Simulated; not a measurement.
# SiC (Moissanite 3C, F-43m): modes against biaxial strain in the (001) plane, part 2 of 3

Wanted: the shifts of the zone-centre modes of SiC (Moissanite 3C, F-43m) with strain.

DFT LDA, scalar-relativistic, plane waves, PAW; PAW set soft_1.

So far. Step 3 (Tight relaxation): The forces vanish by symmetry and the pressure is 0.000 GPa, within the tolerances set. The cell now holds 10.14 Å³/atom.

**4. Modes at rest**

The modes at rest are the reference of the series, and the response to a field gives the dielectric tensor and the Born charges.

input.yaml reads:

```yaml
crystal:
  lattice:
    - [0.0, 2.1645341292, 2.1645341292]
    - [2.1645341292, 0.0, 2.1645341292]
    - [2.1645341292, 2.1645341292, 0.0]
  atoms:
    - { symbol: C, position: [0.75, 0.75, 0.75] }
    - { symbol: Si, position: [0.0, 0.0, 0.0] }
kpoints:
  mp_grid: { grid: [12, 12, 12] }
hamiltonian:
  xc: lda
  pseudopotentials: { kind: paw, paw: { folder: soft_1 }, xc_functional: pbe }
scf:
  occupations: { method: fixed }
output:
  eigenvalues: true
phonons:
  method: dfpt
  dielectric: true
  rigid_motions: translations
```

Command:

```
$ dft run input.yaml --threads 4 --pin off --max-ram 10240MiB --backend cpu --events-out ev --progress --plain --runs-dir out
```

Numbers of over 12 decimals in the logs are rounded to 6 here.

The log of the run:

```text
[...]
Crystal: 2 atoms, lattice volume = 20.283 Å³
Basis set: ecut = 420 eV, 411 PW (Γ), exchange–correlation on 48×48×48 points (8 copies of the dense FFT grid, shifted against one another)
Bands: 8, of which v1, the nominal top of the filled ones, is band 4 counted from 1 (3 counted from 0)
Symmetry: 24 space group operations
k-points: 280 of 1728 (irreducible under 4 space group operations, time reversal used)
[...]
SCF iter   1: F=—  HF=-853.799648 eV  |F-HF|=—  |Δ(HF+E_count)|=         —  Δρ=1.41e-1  dr2=4.89e0  ethr=3.10e-3  ⟨swp⟩=4.5  Hψ=15608  notcnv=0  defer=290
[...]
SCF iter   8: F=-852.205129 eV  HF=-852.205129 eV  |F-HF|=1.71e-12  |Δ(HF+E_count)|=  1.25e-10  Δρ=2.48e-7  dr2=5.09e-12  ethr=1.25e-12  ⟨swp⟩=7.5  Hψ=14334  notcnv=0
SCF 1 converged in 8 iterations: F = -852.205129 eV  dr2 = 5.09e-12
[...]
NSCF: frozen V_eff on 1 k-points
DFPT response loops at Γ: preconditioner auto → none (the input reference at scf.mixing.eps_inf says where Resta's filter doesn't serve); β = 0.50; Broyden in place of MSR1
── the response to a field inside a basis, on 12×12×12 k-points: an SCF that follows is theirs, and a resumed run solves both again ──
Bands: 5, of which v1, the nominal top of the filled ones, is band 4 counted from 1 (3 counted from 0)
k-points: 182 of 1728 (irreducible under 6 space group operations, time reversal used)
[...]
Eigensolver: Dense (182 Hₖ)
SCF iter   1: F=—  HF=-852.206024 eV  |F-HF|=—  |Δ(HF+E_count)|=         —  Δρ=2.50e-4  dr2=1.62e-6  ethr=1.00e-1
[...]
SCF iter   4: F=-852.206025 eV  HF=-852.206025 eV  |F-HF|=2.16e-11  |Δ(HF+E_count)|=   3.13e-8  Δρ=1.83e-6  dr2=2.32e-10  ethr=1.34e-9
SCF 1 converged in 4 iterations: F = -852.206025 eV  dr2 = 2.32e-10
[...]
SCF converged after 8 iterations
Free energy (F): -852.205129 eV
[...]
Internal energy: -852.205129 eV  (E = F + TS)
E sigma→0 (E₀):  -852.205129 eV
Fermi energy:    9.498477 eV
[...]
--- Band table (eV; the first three rows and the last of 280) ---
[...]
--- Phonons (Γ-DFPT): 2 representative perturbations + reference, on 280 of 1728 k-points (Σ response iterations 6) ---
  k mesh reduced under 4 symmetry operations, with k and −k counted as one. Each operation leaves every solved perturbation unchanged. A smaller set is not considered because the run solves the response to a homogeneous field
  ASR residual: 1.412e-4 → 0.000e0 eV/Å²; symmetrization residual: 1.794e-7 eV/Å²
  ASR residual per site (eV/Å²): 1.41e-4 2.63e-5
  Γ frequencies (cm⁻¹): 0.00 0.00 0.00 797.81 797.81 797.81
  ε∞ (high-frequency dielectric tensor):
        6.920560     0.000000    -0.000000
        0.000000     6.920560     0.000000
       -0.000000     0.000000     6.920560
  ε⁰ (static dielectric tensor: ions relaxed, cell fixed):
       10.300233    -0.000000    -0.000000
       -0.000000    10.300233     0.000000
       -0.000000     0.000000    10.300233
  ε⁰ − ε∞ (ionic part):
        3.379673    -0.000000    -0.000000
       -0.000000     3.379673     0.000000
       -0.000000     0.000000     3.379673
  softest optical mode at Γ: 797.81 cm⁻¹; the repairs (sum rule, projections) moved no ω² at Γ by more than (1.79 cm⁻¹)²
  Born effective charges Z* (e; rows j = field, columns β = displacement):
    site 0:
        -2.73128    0.00000    0.00000
         0.00000   -2.73128   -0.00000
         0.00000   -0.00000   -2.73128
    site 1:
         2.73128   -0.00000   -0.00000
        -0.00000    2.73128    0.00000
        -0.00000    0.00000    2.73128
  Z* charge neutrality: 6.989e-4 e pre-enforcement
  solved inside a basis spanned on kpoints, on 12×12×12 k-points, its susceptibility summed on 16×16×16: ε∞ is read to err by 1.9e-2, Z* by 9.3e-3 e (field_mesh: kpoints solves on kpoints); Z* is corrected for what the basis lacks
  optical modes at Γ without the LO–TO term, one row a degenerate level:
      ω (cm⁻¹)  modes    IR ((D/Å)²/amu)
        797.81      3            61.3711
  optical modes at Γ + LO–TO along q̂ = [1.0000, 0.0000, 0.0000]:
      ω (cm⁻¹)  modes    IR ((D/Å)²/amu)
        797.81      2            40.9141
        973.32      1            20.4570
  optical modes at Γ + LO–TO along q̂ = [0.0000, 1.0000, 0.0000]:
      ω (cm⁻¹)  modes    IR ((D/Å)²/amu)
        797.81      2            40.9141
        973.32      1            20.4570
  optical modes at Γ + LO–TO along q̂ = [0.0000, 0.0000, 1.0000]:
      ω (cm⁻¹)  modes    IR ((D/Å)²/amu)
        797.81      2            40.9141
        973.32      1            20.4570
```

It took 8.2 s on 4 threads of Arm Neoverse V2, shared host; peak memory 0.49 GiB.

Numbers from this step:

```yaml
sum_rule_residual_before_enforcement: 1.41e-4 eV/Å²
miss_of_the_charge_sum_rule: 6.99e-4 e
estimated_error_of_the_dielectric_tensor: 0.01880
estimated_error_of_the_born_charges: 0.009263 e
point_group: -43m
highest_optical_mode_at_the_zone_centre_no_lo_to_term: 797.8 cm⁻¹
lowest_optical_zone_centre_mode: 797.8 cm⁻¹
mean_high_frequency_dielectric_constant: 6.921
largest_born_charge_third_of_the_trace: -2.731 e
mean_static_dielectric_constant: 10.30
top_of_the_zone_centre_spectrum_with_the_field: 973.3 cm⁻¹
```

Without the LO-TO term. Patterns of degenerate modes are one choice out of their space. The modes at Γ (shares of kinetic energy by element, %):

| mode | frequency (cm⁻¹) | symmetry | C % | Si % |
| --- | --- | --- | --- | --- |
| 1 | 0.0 | acoustic | 30 | 70 |
| 2 | 0.0 | acoustic | 30 | 70 |
| 3 | 0.0 | acoustic | 30 | 70 |
| 4 | 797.8 | T2 | 70 | 30 |
| 5 | 797.8 | T2 | 70 | 30 |
| 6 | 797.8 | T2 | 70 | 30 |

Displacements in mode 5 (797.8 cm⁻¹), the largest set to 1:
```
C1   0.00  1.00  0.00
Si2  0.00 -0.43  0.00
```

Optical modes at the zone centre, without and with the macroscopic field of the longitudinal modes; each column is sorted by frequency, so a row need not hold one and the same mode. Modes with and without the field, by row:

| rank among optical modes | no field (cm⁻¹) | q along (1, 0, 0) (cm⁻¹) |
| --- | --- | --- |
| 1 | 797.8 | 797.8 |
| 2 | 797.8 | 797.8 |
| 3 | 797.8 | 973.3 |

Born charge (rows field, columns displacement) (e), principal values of the symmetric part by kind of site:

| atom | atoms with these values | low | middle | high | mean |
| --- | --- | --- | --- | --- | --- |
| C1 | 1 | -2.73 | -2.73 | -2.73 | -2.73 |
| Si2 | 1 | 2.73 | 2.73 | 2.73 | 2.73 |

In full for C1:

```
-2.73  0.00  0.00
 0.00 -2.73  0.00
 0.00  0.00 -2.73
```

High-frequency dielectric tensor:

```
6.92 0.00 0.00
0.00 6.92 0.00
0.00 0.00 6.92
```

Static dielectric tensor (ions relaxed, fixed cell):

```
10.30  0.00  0.00
 0.00 10.30  0.00
 0.00  0.00 10.30
```

Transverse modes. Lines of the infrared spectrum (strongest = 100):

| position (cm⁻¹) | label | relative intensity |
| --- | --- | --- |
| 798 | T2 | 100 |

Before it was imposed, the acoustic sum rule was missed by 1.4e-4 eV/Å² and the charge sum rule by 7.0e-4 e. Small misses are needed for a sound result but don't prove that mesh and cutoff are converged. The lowest optical mode is real, 798 cm⁻¹.

**5. A member of the series: biaxial strain of +4 % in the (001) plane**

The cell takes a biaxial strain of +4 % in the (001) plane. The strained lengths are held, while the rest of the cell and the atoms relax.

input.yaml, the sections that differ from step 4:

```yaml
crystal:
  lattice:
    - [0.0, 2.2511154944, 2.1166674667]
    - [2.2511154944, 0.0, 2.1166674667]
    - [2.2511154944, 2.2511154944, 0.0]
  atoms:
    - { symbol: C, position: [0.75, 0.75, 0.75] }
    - { symbol: Si, position: [0.0, 0.0, 0.0] }
  conventional_axes: [[-1, 1, 1], [1, -1, 1], [1, 1, -1]]
scf:
  occupations: { method: gaussian, width: 0.02 }
output:
  forces: true
  stress: true
  eigenvalues: true
relax:
  adjacent_minimum: "off"
  f_tol: 0.001
  max_steps: 60
  cell: { stress_tol: 0.01, fix: [a, b, gamma] }
# kpoints, hamiltonian: as in step 4
# phonons: removed
```

The log of the run:

```text
[...]
Crystal: 2 atoms, lattice volume = 21.453 Å³
Basis set: ecut = 420 eV, 411 PW (Γ)
Bands: 8, of which v1, the nominal top of the filled ones, is band 4 counted from 1 (3 counted from 0)
Symmetry: 8 space group operations
[...]
k-points: 163 of 1728 (time reversal used)
[...]
--- Band table (eV; the first three rows and the last of 163) ---
[...]
--- Relaxed structure (4 steps of the walk, 4 accepted, 2 SCFs on fresh bases) ---
[...]
cell:  # Å, volume = 21.2824 Å³
    - [4.658520517258209e-19, 2.2511154944, 2.099883]
    - [2.2511154944, 0, 2.099883]
    - [2.2511154944, 2.2511154944, 4.954423820634375e-19]
  atoms:
    - { symbol: C, position: [0.75, 0.75, 0.750000] }
    - { symbol: Si, position: [0, 0, 0] }
[key lines of the parts left out:]
SCF converged after 4 iterations
Free energy (F): -852.122014 eV
Fermi energy:    9.529798 eV
P = ⅓ Tr σ = -10.4070 GPa (-104.070 kbar)
```

It took 4.6 s on 4 threads; peak memory 0.32 GiB.

Relaxation path:

| step | energy less that of the first step (eV) | largest force component (eV/Å) | pressure (GPa) | volume (Å³) |
| --- | --- | --- | --- | --- |
| 1 | 0.0000 | 0.0000 | -11.81 | 21.45 |
| 2 | -0.0013 | 0.0000 | -10.86 | 21.34 |
| 3 | -0.0015 | 0.0000 | -10.41 | 21.28 |
| 4* | -0.0013 | 0.0000 | -10.42 | 21.28 |
| 5 | -0.0013 | 0.0000 | -10.41 | 21.28 |
| 6* | -0.0013 | 0.0000 | -10.41 | 21.28 |

Relaxation steps marked * repeat the geometry before them on a plane-wave basis chosen anew for their cell, so energy and pressure can jump there.

The run keeps the 8 symmetry operations that it works with, so distortions that break them were not tested.

| conventional cell, symmetrised | before | after | change |
| --- | --- | --- | --- |
| a (Å) | 3.184 | 3.184 | +0.0 % |
| b (Å) | 3.184 | 3.184 | +0.0 % |
| c (Å) | 4.233 | 4.200 | -0.8 % |
| volume (Å³/atom) | 10.73 | 10.64 | -0.8 % |

The relaxed structure:

```cif
data_structure
_symmetry_space_group_name_H-M 'P 1'
_symmetry_Int_Tables_number 1
_cell_length_a 3.0785
_cell_length_b 3.0785
_cell_length_c 3.1836
_cell_angle_alpha 58.864
_cell_angle_beta 58.864
_cell_angle_gamma 62.271
_cell_volume 21.28
loop_
_atom_site_label
_atom_site_type_symbol
_atom_site_fract_x
_atom_site_fract_y
_atom_site_fract_z
_atom_site_occupancy
C1 C 0.75000 0.75000 0.75000 1
Si2 Si 0.00000 0.00000 0.00000 1
```

Numbers from this step:

```yaml
pressure: -10.41 GPa
gap_on_the_k_mesh: 0.6698 eV
volume_per_atom: 10.64 Å³
```

The forces vanish by symmetry.

The cell shrank by 0.8 % in volume.

**6. Zone-centre modes of the member: biaxial strain of +4 % in the (001) plane**

The zone-centre modes follow for biaxial strain of +4 % in the (001) plane, with the response to a field.

input.yaml, the sections that differ from step 5:

```yaml
crystal:
  lattice:
    - [0.0, 2.2511154944, 2.0998833777]
    - [2.2511154944, 0.0, 2.0998833777]
    - [2.2511154944, 2.2511154944, 0.0]
  atoms:
    - { symbol: C, position: [0.75, 0.75, 0.75] }
    - { symbol: Si, position: [0.0, 0.0, 0.0] }
scf:
  occupations: { method: fixed }
output:
  eigenvalues: true
phonons:
  method: dfpt
  dielectric: true
  rigid_motions: translations
# kpoints, hamiltonian: as in step 5
# relax: removed
```

The log of the run:

```text
[...]
Crystal: 2 atoms, lattice volume = 21.282 Å³
Basis set: ecut = 420 eV, 411 PW (Γ), exchange–correlation on 48×48×48 points (8 copies of the dense FFT grid, shifted against one another)
Bands: 8, of which v1, the nominal top of the filled ones, is band 4 counted from 1 (3 counted from 0)
Symmetry: 8 space group operations
k-points: 868 of 1728 (irreducible under 1 space group operation, time reversal used)
[...]
SCF iter   1: F=—  HF=-853.572459 eV  |F-HF|=—  |Δ(HF+E_count)|=         —  Δρ=1.31e-1  dr2=4.56e0  ethr=3.10e-3  ⟨swp⟩=4.6  Hψ=48431  notcnv=0  defer=1068
[...]
SCF iter   8: F=-852.122015 eV  HF=-852.122015 eV  |F-HF|=5.23e-12  |Δ(HF+E_count)|=  9.06e-10  Δρ=5.11e-7  dr2=2.29e-11  ethr=1.25e-12  ⟨swp⟩=6.5  Hψ=50271  notcnv=0
SCF 1 converged in 8 iterations: F = -852.122015 eV  dr2 = 2.29e-11
[...]
Bands: 5, of which v1, the nominal top of the filled ones, is band 4 counted from 1 (3 counted from 0)
k-points: 468 of 1728 (irreducible under 2 space group operations, time reversal used)
[...]
Eigensolver: Dense (468 Hₖ)
SCF iter   1: F=—  HF=-852.122934 eV  |F-HF|=—  |Δ(HF+E_count)|=         —  Δρ=2.43e-4  dr2=1.60e-6  ethr=1.00e-1
[...]
SCF iter   4: F=-852.122935 eV  HF=-852.122935 eV  |F-HF|=2.63e-11  |Δ(HF+E_count)|=   3.28e-8  Δρ=1.88e-6  dr2=2.55e-10  ethr=1.56e-9
SCF 1 converged in 4 iterations: F = -852.122935 eV  dr2 = 2.55e-10
[...]
SCF converged after 8 iterations
Free energy (F): -852.122015 eV
[...]
Internal energy: -852.122015 eV  (E = F + TS)
E sigma→0 (E₀):  -852.122015 eV
Fermi energy:    9.194899 eV
[...]
--- Band table (eV; the first three rows and the last of 868) ---
[...]
k mesh reduced under 1 symmetry operation, with k and −k counted as one. Each operation leaves every solved perturbation unchanged. A smaller set is not considered because the run solves the response to a homogeneous field
  ASR residual: 2.038e-4 → 0.000e0 eV/Å²; symmetrization residual: 2.067e-7 eV/Å²
  ASR residual per site (eV/Å²): 2.04e-4 1.03e-4
  Γ frequencies (cm⁻¹): 0.00 0.00 0.00 744.49 751.94 751.94
  ε∞ (high-frequency dielectric tensor):
        7.215586    -0.000000    -0.000000
       -0.000000     7.215586    -0.000000
       -0.000000    -0.000000     6.936559
  ε⁰ (static dielectric tensor: ions relaxed, cell fixed):
       10.931762    -0.000000    -0.000000
       -0.000000    10.931762    -0.000000
       -0.000000    -0.000000    10.316484
  ε⁰ − ε∞ (ionic part):
        3.716177    -0.000000    -0.000000
       -0.000000     3.716177    -0.000000
       -0.000000    -0.000000     3.379925
[...]
Born effective charges Z* (e; rows j = field, columns β = displacement):
    site 0:
        -2.76508    0.00000    0.00000
         0.00000   -2.76508   -0.00000
         0.00000    0.00000   -2.61089
    site 1:
         2.76508   -0.00000   -0.00000
        -0.00000    2.76508    0.00000
        -0.00000   -0.00000    2.61089
  Z* charge neutrality: 8.651e-4 e pre-enforcement
[...]
optical modes at Γ without the LO–TO term, one row a degenerate level:
      ω (cm⁻¹)  modes    IR ((D/Å)²/amu)
        744.49      1            18.6933
        751.94      2            41.9330
  optical modes at Γ + LO–TO along q̂ = [1.0000, 0.0000, 0.0000]:
      ω (cm⁻¹)  modes    IR ((D/Å)²/amu)
        744.49      1            18.6933
        751.94      1            20.9665
        925.54      1            20.9665
  optical modes at Γ + LO–TO along q̂ = [0.0000, 1.0000, 0.0000]:
      ω (cm⁻¹)  modes    IR ((D/Å)²/amu)
        744.49      1            18.6933
        751.94      1            20.9665
        925.54      1            20.9665
  optical modes at Γ + LO–TO along q̂ = [0.0000, 0.0000, 1.0000]:
      ω (cm⁻¹)  modes    IR ((D/Å)²/amu)
        751.94      2            41.9330
        907.93      1            18.6933
```

Run time: 26 s. Hardware: 4 threads; peak memory 0.92 GiB; 98 s of CPU time.

Numbers from this step:

| Quantity | Value |
| --- | --- |
| sum-rule residual before enforcement | 2.04e-4 eV/Å² |
| miss of the charge sum rule | 8.65e-4 e |
| estimated error of the dielectric tensor | 0.01997 |
| estimated error of the Born charges | 0.009673 e |
| point group | -42m |
| highest optical mode at the zone centre (no LO-TO term) | 751.9 cm⁻¹ |
| lowest optical zone-centre mode | 744.5 cm⁻¹ |
| mean high-frequency dielectric constant | 7.123 |
| largest Born charge (third of the trace) | -2.714 e |
| mean static dielectric constant | 10.73 |
| top of the zone-centre spectrum with the field | 925.5 cm⁻¹ |

Without the LO-TO term. Patterns of degenerate modes are one choice out of their space. The modes at Γ (shares of kinetic energy by element, %):

| mode | frequency (cm⁻¹) | symmetry | C % | Si % |
| --- | --- | --- | --- | --- |
| 1 | 0.0 | acoustic | 30 | 70 |
| 2 | 0.0 | acoustic | 30 | 70 |
| 3 | 0.0 | acoustic | 30 | 70 |
| 4 | 744.5 | B2 | 70 | 30 |
| 5 | 751.9 | E | 70 | 30 |
| 6 | 751.9 | E | 70 | 30 |

Transverse modes. Lines of the infrared spectrum (strongest = 100):

| position (cm⁻¹) | label | relative intensity |
| --- | --- | --- |
| 744 | B2 | 45 |
| 752 | E | 100 |

Without the LO-TO term the lowest optical mode is real, 744 cm⁻¹, and the highest lies at 751.9 cm⁻¹.

Between step 4 and this run (strain 4 %) the value for the highest optical mode at the zone centre (no LO-TO term) moves from 798 cm⁻¹ to 752 cm⁻¹ (-6 %).

**7. A member of the series: biaxial strain of -4 % in the (001) plane**

The cell takes a biaxial strain of -4 % in the (001) plane. The strained lengths are held, while the rest of the cell and the atoms relax.

input.yaml, the sections that differ from step 6:

```yaml
crystal:
  lattice:
    - [0.0, 2.077952764, 2.2088919353]
    - [2.077952764, 0.0, 2.2088919353]
    - [2.077952764, 2.077952764, 0.0]
  atoms:
    - { symbol: C, position: [0.75, 0.75, 0.75] }
    - { symbol: Si, position: [0.0, 0.0, 0.0] }
  conventional_axes: [[-1, 1, 1], [1, -1, 1], [1, 1, -1]]
scf:
  occupations: { method: gaussian, width: 0.02 }
output:
  forces: true
  stress: true
  eigenvalues: true
relax:
  adjacent_minimum: "off"
  f_tol: 0.001
  max_steps: 60
  cell: { stress_tol: 0.01, fix: [a, b, gamma] }
# kpoints, hamiltonian: as in step 6
# phonons: removed
```

The log of the run:

```text
[...]
Crystal: 2 atoms, lattice volume = 19.075 Å³
Basis set: ecut = 420 eV, 371 PW (Γ)
Bands: 8, of which v1, the nominal top of the filled ones, is band 4 counted from 1 (3 counted from 0)
Symmetry: 8 space group operations
[...]
k-points: 163 of 1728 (time reversal used)
[...]
P = ⅓ Tr σ = 13.6635 GPa (136.635 kbar)
--- Band table (eV; the first three rows and the last of 163) ---
[...]
--- Relaxed structure (4 steps of the walk, 4 accepted, 2 SCFs on fresh bases) ---
[...]
cell:  # Å, volume = 19.1972 Å³
    - [0, 2.077952764, 2.222990]
    - [2.077952764, 0, 2.222990]
    - [2.077952764, 2.077952764, 0]
  atoms:
    - { symbol: C, position: [0.750000, 0.750000, 0.750000] }
    - { symbol: Si, position: [0, 0, 0] }
[key lines of the parts left out:]
SCF converged after 4 iterations
Free energy (F): -852.106976 eV
Fermi energy:    10.853422 eV
```

Run time: 4.5 s. Hardware: 4 threads; peak memory 0.31 GiB; 17 s of CPU time.

The steps of the relaxation:

| step | energy less that of the first step (eV) | largest force component (eV/Å) | pressure (GPa) | volume (Å³) |
| --- | --- | --- | --- | --- |
| 1 | 0.0000 | 0.0000 | 15.54 | 19.08 |
| 2 | -0.0010 | 0.0000 | 14.33 | 19.15 |
| 3 | -0.0011 | 0.0000 | 13.67 | 19.20 |
| 4* | -0.0012 | 0.0000 | 13.68 | 19.20 |
| 5 | -0.0012 | 0.0000 | 13.66 | 19.20 |
| 6* | -0.0012 | 0.0000 | 13.66 | 19.20 |

Relaxation steps marked * repeat the geometry before them on a plane-wave basis chosen anew for their cell, so energy and pressure can jump there.

Forces are held to the 8 operations that the run works with; a distortion that breaks them can't arise in this run.

| conventional cell, symmetrised | before | after | change |
| --- | --- | --- | --- |
| a (Å) | 2.939 | 2.939 | -0.0 % |
| b (Å) | 2.939 | 2.939 | -0.0 % |
| c (Å) | 4.418 | 4.446 | +0.6 % |
| volume (Å³/atom) | 9.54 | 9.60 | +0.6 % |

The relaxed structure:

```xyz
2
Lattice="0.0000 2.0780 2.2230 2.0780 0.0000 2.2230 2.0780 2.0780 0.0000" Properties=species:S:1:pos:R:3 pbc="T T T"
C     3.1169    3.1169    3.3345
Si    0.0000    0.0000    0.0000
```

This step gave:

```yaml
pressure: 13.66 GPa
gap_on_the_k_mesh: 0.8672 eV
volume_per_atom: 9.599 Å³
```

The forces vanish by symmetry.

(Part 2 of 3 ends here.)

[Logs are printed without paths, hosts, clocks, repeated set-up lines and the standing remarks that a program may print on its own settings, such as how far it seeks lower states.]

[Hosts, paths, dates, database ids (printed as entryN), source tags and the programs' standing remarks are cut or masked in the printed files.]
